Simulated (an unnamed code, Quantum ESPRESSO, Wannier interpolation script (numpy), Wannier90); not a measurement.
# Pt: Hall conductivities by two programs, part 2 of 2

The same cell of Pt goes through two programs. Which numbers are robust?

unnamed code, and Quantum ESPRESSO with Wannier90; PBE, plane waves, spinors with spin–orbit coupling; Wannier interpolation.

So far. Step 4 (Interpolation on dense meshes): On the meshes from coarse to fine the spin Hall component z:xy at 100 K reads 2216, 2214 and 2216 (hbar/e) S/cm. The last step changes it by under 1 %, so at the Fermi energy the sum has settled for this model. Step 5 (Self-consistent run, Quantum ESPRESSO): The run, held to time reversal, converged; its Fermi energy lies at 23.63 eV on this program's zero.

**9. Berry-phase sums**

Level of this step: Wannier interpolation of PBE plane-wave DFT on spinors with spin-orbit coupling, PseudoDojo norm-conserving fully relativistic potentials; rigid bands, intrinsic parts (Wannier interpolation script (numpy)).

The same sums are made on Wannier90's model.

A script takes Wannier90's subspace and gauge as they are, with no iterations of its own, and reads the exact spin matrices. Pairs of states closer than 0.02 eV are damped in the spin and orbital sums (the key broadening serves the optics alone). Meshes are rounded to multiples of the Wannier mesh, and the results are averaged over the point group, which imposes its zeros and equalities. The key l_leaves_out drops the listed p shells from the orbital operator. 

berry.in reads:

```
seed = w
model = wannier90
reduce_mesh = true
fermi_energy = 23.63120
temperature = 100
threads = 2
electrons = 10
meshes = 42 42 42  90 90 90  138 138 138
outer_window = 13.17 64.78
frozen_window = 13.17 26.63
l_leaves_out = 2  # p shells of the metals
broadening = 0.1
```

On the command line:

```
> python berry.py berry.in
```

The log of the run:

```text
Wannier interpolation of Berry-phase quantities

 bands 38, functions 18, k-points 216 (6 6 6), neighbours 8
 states in the outer window: 32 to 36; frozen: 10 to 12
 subspace: Omega_I = 14.1003 A^2 [...]; least singular value of the projections 1.25e-01; [...]; share on the trial orbitals 0.9937
 total spread 24.2620 A^2
   n      centre (A)                     spread (A^2)
   1    0.0000    0.0000    0.0000     1.8527
   2    0.0000    0.0000    0.0000     1.8527
   3    0.0000    0.0000    0.0000     2.0563
   4    0.0000    0.0000    0.0000     2.0563
   5    0.0000    0.0000    0.0000     2.0564
   6    0.0000    0.0000    0.0000     2.0564
[...]
sums are averaged over 96 operations of the point group (48 with time reversal)
 Fermi level of the model for 10 electrons at 100 K: 23.6679 eV (+37 meV from the typed one)
 model ready after 6 s

 anomalous Hall conductivity at the Fermi level (S/cm)
   mesh            T = 0: yz          zx          xy    |  T: yz          zx          xy       seconds   points summed
   42   42   42          0.0         0.0         0.0  |         0.0         0.0         0.0      20.5     74088
   90   90   90          0.0         0.0         0.0  |         0.0         0.0         0.0       7.3     25920
  138  138  138          0.0         0.0         0.0  |         0.0         0.0         0.0      21.9     78624
 mesh 42 42 42: spin Hall z:xy x:yz y:zx    2182.9    2182.9    2182.9; orbital    1532.4    1532.4    1532.4; Nernst   0.000   0.000   0.000
 mesh 90 90 90: spin Hall z:xy x:yz y:zx    2180.2    2180.2    2180.2; orbital    1531.6    1531.6    1531.6; Nernst   0.000   0.000   0.000
 mesh 138 138 138: spin Hall z:xy x:yz y:zx    2181.7    2181.7    2181.7; orbital    1531.6    1531.6    1531.6; Nernst   0.000   0.000   0.000
 largest part removed by the averaging on the shifted mesh 42 42 42 (noise of model and mesh): ahc 0, shc 2, ohc 2

 at the Fermi level, T = 100 K: states below 9.999, density of states 1.775 /eV a cell
[...]
plasma energies xx yy zz (eV):    7.622    7.622    7.622
[...]
spin Hall conductivity ((hbar/e) S/cm); rows current, columns field
   x         0.0        0.0        0.0
             0.0        0.0     2181.7
             0.0    -2181.7        0.0
   y         0.0        0.0    -2181.7
             0.0        0.0        0.0
          2181.7        0.0        0.0
   z         0.0     2181.7        0.0
         -2181.7        0.0        0.0
             0.0        0.0        0.0
 orbital (atom-centred) Hall conductivity ((hbar/e) S/cm); rows current, columns field
   x         0.0        0.0        0.0
             0.0        0.0     1531.6
             0.0    -1531.6        0.0
   y         0.0        0.0    -1531.6
             0.0        0.0        0.0
          1531.6        0.0        0.0
   z         0.0     1531.6        0.0
         -1531.6        0.0        0.0
             0.0        0.0        0.0
[...]
done after 56 s
```

Run time: 56 s. Hardware: 2 threads of Arm Neoverse V1, shared host; peak memory 0.26 GiB; 1.8 min of CPU time.

Counting electrons on the dense mesh moves the Fermi energy by +37 meV from the typed one; the mesh and smearing of the self-consistent run and the miss of the model all enter. All sums of the script use the moved value.

The model follows the run's bands within 1.5 eV of the Fermi energy to 5.5 meV r.m.s. and 24 meV at worst, inside the 50 and 400 meV that were set as limits.

On the meshes from coarse to fine the spin Hall component z:xy at 100 K reads 2183, 2180 and 2182 (hbar/e) S/cm. The last step changes it by under 1 %, so at the Fermi energy the sum has settled for this model.

**10. Side by side**

Potentials: norm-conserving in the unnamed code, norm-conserving in Quantum ESPRESSO (the same PseudoDojo files). Cutoffs 910 and 966 eV, self-consistent meshes 9×9×9 and 9×9×9, smearing 0.05 and 0.136 eV.

| quantity | unnamed code | Quantum ESPRESSO |
| --- | --- | --- |
| spin Hall conductivity ((hbar/e) S/cm) | 2216 | 2182 |
| miss along the path near the Fermi energy, r.m.s. (eV) | 0.01283 | 0.0055 |

The runs together, line z:xy. Table of spin Hall conductivity, z:xy by shift of the Fermi energy, zero at the neutral filling; values in (hbar/e) S/cm:

| shift of the Fermi energy (eV) | unnamed code | Quantum ESPRESSO |
| --- | --- | --- |
| -1.50 | -443 | -450 |
| -1.40 | -226 | -228 |
| -1.35 | -165 | -167 |
| -1.25 | -50.9 | -55.3 |
| -1.20 | 6.7 | 1.4 |
| -1.10 | 127 | 119 |
| -1.00 | 256 | 248 |
| -0.95 | 311 | 308 |
| -0.85 | 401 | 397 |
| -0.75 | 524 | 519 |
| -0.70 | 590 | 584 |
| -0.60 | 730 | 722 |
| -0.55 | 802 | 794 |
| -0.45 | 945 | 933 |
| -0.35 | 1125 | 1094 |
| -0.30 | 1247 | 1221 |
| -0.20 | 1616 | 1583 |
| -0.10 | 1985 | 1950 |
| -0.05 | 2133 | 2098 |
| 0.00 | 2216 | 2182 |
| 0.05 | 2234 | 2202 |
| 0.10 | 2210 | 2181 |
| 0.20 | 2110 | 2087 |
| 0.30 | 1969 | 1952 |
| 0.35 | 1885 | 1871 |
| 0.45 | 1706 | 1698 |
| 0.55 | 1532 | 1529 |
| 0.60 | 1448 | 1450 |
| 0.70 | 1287 | 1296 |
| 0.75 | 1217 | 1220 |
| 0.85 | 1021 | 1079 |
| 0.95 | 921 | 937 |
| 1.00 | 874 | 880 |
| 1.10 | 793 | 797 |
| 1.20 | 728 | 732 |
| 1.25 | 702 | 704 |
| 1.35 | 651 | 652 |
| 1.40 | 629 | 628 |
| 1.50 | 590 | 588 |

**11. Size in conductance quanta**

The volume an atom is 15.08 Å³, and its cube root, d = 2.47 Å, serves as a length scale. One conductance quantum over that length gives (e²/h)/d = 3.874×10⁻⁵ S / 2.47×10⁻⁸ cm = 1568 S/cm. The computed 2182 (ħ/e) × S/cm is 1.39 of that. For a sample with a resistivity of 50 μΩ cm (σ = 2×10⁴ S/cm, a value assumed for the example) the spin Hall angle, θ = (2e/ħ) σ_s/σ, would be 2 × 2182/20000 = 22 %; authors who leave out the factor 2 quote half of that.

**12. Outcome**

| Quantity | Value |
| --- | --- |
| spin Hall conductivity, the unnamed code | 2216 (hbar/e) S/cm |
| spin Hall conductivity, Quantum ESPRESSO | 2182 (hbar/e) S/cm |

**Reading.** The spin Hall conductivities, 2216 and 2182, differ by 1.5 % of the larger. Along the transition series the intrinsic spin Hall conductivity tends to be negative up to about seven s and d electrons an atom and positive beyond, following the sign of L·S. This crystal has 10, and its sign follows the trend. Over the scan the two curves (z:xy) lie furthest apart at a shift of 0.85 eV (1021 against 1079), which is 2.6 % of the larger curve's peak. Both models are summed by one script on like meshes, so this tests the states and the Wannier functions, not the sum. The spin operators differ too: projected for the unnamed code, exact for Quantum ESPRESSO. postw90, at 0 K, on coarse meshes and at the typed Fermi energy (-37 meV from the one used above), gives a spin Hall component z:xy of 2175 on 24×24×24; sums at 0 K on such meshes scatter, so these are rough checks. The orbital Hall values in the logs, 594 and 1532, rest on different operators (the key l_leaves_out is set in one alone) and can't be compared. Only the intrinsic part is computed; wherever there are carriers, scattering adds side-jump and skew parts of either sign.

[Logs and program files are shortened in this print: banners, set-up blocks, solver, clock and traceback lines can be left out without a mark of their own.]

[Logs are printed without paths, hosts, clocks, repeated set-up lines and the standing remarks that a program may print on its own settings, such as how far it seeks lower states.]

[Hosts, paths, dates, database ids (printed as entryN), source tags and the programs' standing remarks are cut or masked in the printed files.]

[Where a cell is said to come from a database of computed structures, the database is the Materials Project.]

[Lattice constants of own cells that a recipe calls measured were typed without a cited source.]

[This study's Quantum ESPRESSO runs used version 7.5.]
